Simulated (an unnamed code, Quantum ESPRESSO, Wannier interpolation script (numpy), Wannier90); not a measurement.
# CaCd: intrinsic spin Hall effect, part 3 of 3

Aim: the intrinsic spin Hall conductivity of CaCd and its change with filling.

Quantum ESPRESSO and Wannier90; PBE, plane waves, spinors with spin–orbit coupling; Wannier interpolation.

So far. Step 8 (Berry-phase sums): The model follows the run's bands within 1.5 eV of the Fermi energy to 16 meV r.m.s. and 57 meV at worst, inside the 50 and 400 meV that were set as limits. Step 8 (Berry-phase sums): On the meshes from coarse to fine the spin Hall component z:xy at 100 K reads 111, 118 and 111 (hbar/e) S/cm. The last step changes it by about 7 %.

### Step 9. Spin Hall conductivity by postw90

Level of this step: PBE plane-wave DFT on spinors with spin-orbit coupling, PseudoDojo norm-conserving fully relativistic potentials; Wannier interpolation, rigid bands, intrinsic parts (Wannier90).

postw90 gives one component by its own formula, as a check of size and sign.

Contents of w.win:

```
(the same file with)
berry = true
berry_task = shc
shc_method = qiao
berry_kmesh = 12 12 12
shc_alpha = 1
shc_beta = 2
shc_gamma = 3
kubo_adpt_smr = false
kubo_smr_fixed_en_width = 0.1
fermi_energy_min = 8.5813
fermi_energy_max = 10.5813
fermi_energy_step = 0.1
```

Launch:

```
> OMP_NUM_THREADS=1 mpirun -n 2 postw90.x w > shc.out
```

What it wrote:

```text
[excerpt: banners, tables of k-points and intermediate centres left out]
                                    SYSTEM
                                    ------
                              Lattice Vectors (Ang)
                    a_1     3.809260   0.000000   0.000000
                    a_2     0.000000   3.809260   0.000000
                    a_3     0.000000   0.000000   3.809260
                   Unit Cell Volume:      55.27414  (Ang^3)
                        Reciprocal-Space Vectors (Ang^-1)
                    b_1     1.649450   0.000000   0.000000
                    b_2     0.000000   1.649450   0.000000
                    b_3     0.000000   0.000000   1.649450
 *----------------------------------------------------------------------------*
 |   Site       Fractional Coordinate          Cartesian Coordinate (Ang)     |
 +----------------------------------------------------------------------------+
 | ca   1   0.00000   0.00000   0.00000   |    0.00000   0.00000   0.00000    |
 | cd   1   0.50000   0.50000   0.50000   |    1.90463   1.90463   1.90463    |
 *----------------------------------------------------------------------------*
 *-------------------------------- POSTW90 -----------------------------------*
 |  Number of Wannier Functions               :                36             |
 |  Number of electrons per state             :                 1             |
 |  Scissor shift applied to conduction bands :             0.000             |
 |  Number of valence bands                   :       not defined             |
 |  Fermi energy     :      21 steps from    8.581 to   10.581 eV             |
 |  Output verbosity (1=low, 5=high)          :                 1             |
 |  Timing Level (1=low, 5=high)              :                 1             |
[... cut ...]
 +----------------------------------------------------------------------------+
 | Completeness relation is fully satisfied [Eq. (B1), PRB 56, 12847 (1997)]  |
 +----------------------------------------------------------------------------+
 |                  b_k Vectors (Ang^-1) and Weights (Ang^2)                  |
 |                  ----------------------------------------                  |
 |            No.         b_k(x)      b_k(y)      b_k(z)        w_b           |
 |            ---        --------------------------------     --------        |
 +----------------------------------------------------------------------------+
 |                           b_k Directions (Ang^-1)                          |
 |                           -----------------------                          |
 |            No.           x           y           z                         |
 |            ---        --------------------------------                     |
 +----------------------------------------------------------------------------+
 Reading restart information from file w.chk :
 written on   at 22:46:01 ... done
 Reading overlaps from w.mmn in get_AA_R
 Reading spin matrices from w.spn in get_SS_R : Created
 Reading spin matrices from w.spn in get_SHC_R : Created
 Reading overlaps from w.mmn in get_SHC_R
 Properties calculated in module  b e r r y
   * Spin Hall Conductivity
     Qiao's SHC (Phys.Rev.B 98.214402)
     Fermi energy scan
 Calculation started
   k-points       wall      diff
  calculated
  ----------
       0%
      10%
      20%
      30%
      40%
      50%
      60%
      70%
      80%
      90%
     100%
 Interpolation grid: 12 12 12
 Using fixed smearing
       fixed smearing width    0.100 eV
 Output data files related to Spin Hall conductivity:
   * w-shc-fermiscan.dat
 All done: postw90 exiting
```

T = 0 K, mesh [12, 12, 12]. Spin Hall conductivity, z:xy against shift of the Fermi energy, zero at the Fermi energy typed for the model:

```
shift of the Fermi energy (eV)  spin Hall conductivity, z:xy ((hbar/e) S/cm)
                        -1.000                                          22.3
                        -0.900                                          21.3
                        -0.800                                          21.7
                        -0.700                                            15
                        -0.600                                           8.1
                        -0.500                                         -17.6
                        -0.400                                         -31.3
                        -0.300                                          14.6
                        -0.200                                            12
                        -0.100                                           222
                         0.000                                           232
                         0.100                                           216
                         0.200                                           7.5
                         0.300                                           162
                         0.400                                           720
                         0.500                                           566
                         0.600                                          -220
                         0.700                                         -13.9
                         0.800                                         -17.7
                         0.900                                         -17.5
                         1.000                                          -236
```

The scan is centred on the Fermi energy typed for the model. At zero temperature and on this coarse mesh it is a rough check: at zero shift it gives 232, and the dense sum at 100 K gave 111 for this component, at a Fermi energy moved by -25 meV. The two also damp close pairs of states differently (0.1 and 0.02 eV), which matters where spin–orbit splittings are that small.

### Step 10. A check by hand

The volume an atom is 27.64 Å³, and its cube root, d = 3.02 Å, serves as a length scale. One conductance quantum over that length gives (e²/h)/d = 3.874×10⁻⁵ S / 3.02×10⁻⁸ cm = 1283 S/cm. The computed 111 (ħ/e) × S/cm is 0.09 of that. For a sample with a resistivity of 50 μΩ cm (σ = 2×10⁴ S/cm, a value assumed for the example) the spin Hall angle, θ = (2e/ħ) σ_s/σ, would be 2 × 111/20000 = 1.1 %; authors who leave out the factor 2 quote half of that.

### Step 11. Results

```yaml
spin_hall_conductivity_z_xy_spin_current_field_at_100_k: 111 (hbar/e) S/cm
orbital_hall_conductivity_z_xy_at_100_k_atom_centred_l_of_all_projected_shells: 964 (hbar/e) S/cm
wannier_functions: 36, miss along the path 16 meV r.m.s. near the Fermi energy
```

**Reading.** The spin Hall conductivity z:xy is 111 (hbar/e) S/cm. Within ±1.0 eV this spin Hall component is largest in size, about -234, with the Fermi energy shifted by -0.40 eV, and it changes sign in that range; away from zero shift the mesh wasn't checked. Only the intrinsic part is computed; wherever there are carriers, scattering adds side-jump and skew parts of either sign. The cell comes from a database of computed structures and need not be a phase that has been made.

[Logs and program files are shortened in this print: banners, set-up blocks, solver, clock and traceback lines can be left out without a mark of their own.]

[Logs are printed without paths, hosts, clocks, repeated set-up lines and the standing remarks that a program may print on its own settings, such as how far it seeks lower states.]

[Hosts, paths, dates, database ids (printed as entryN), source tags and the programs' standing remarks are cut or masked in the printed files.]

[Where a cell is said to come from a database of computed structures, the database is the Materials Project.]

[Lattice constants of own cells that a recipe calls measured were typed without a cited source.]

[This study's Quantum ESPRESSO runs used version 7.5.]
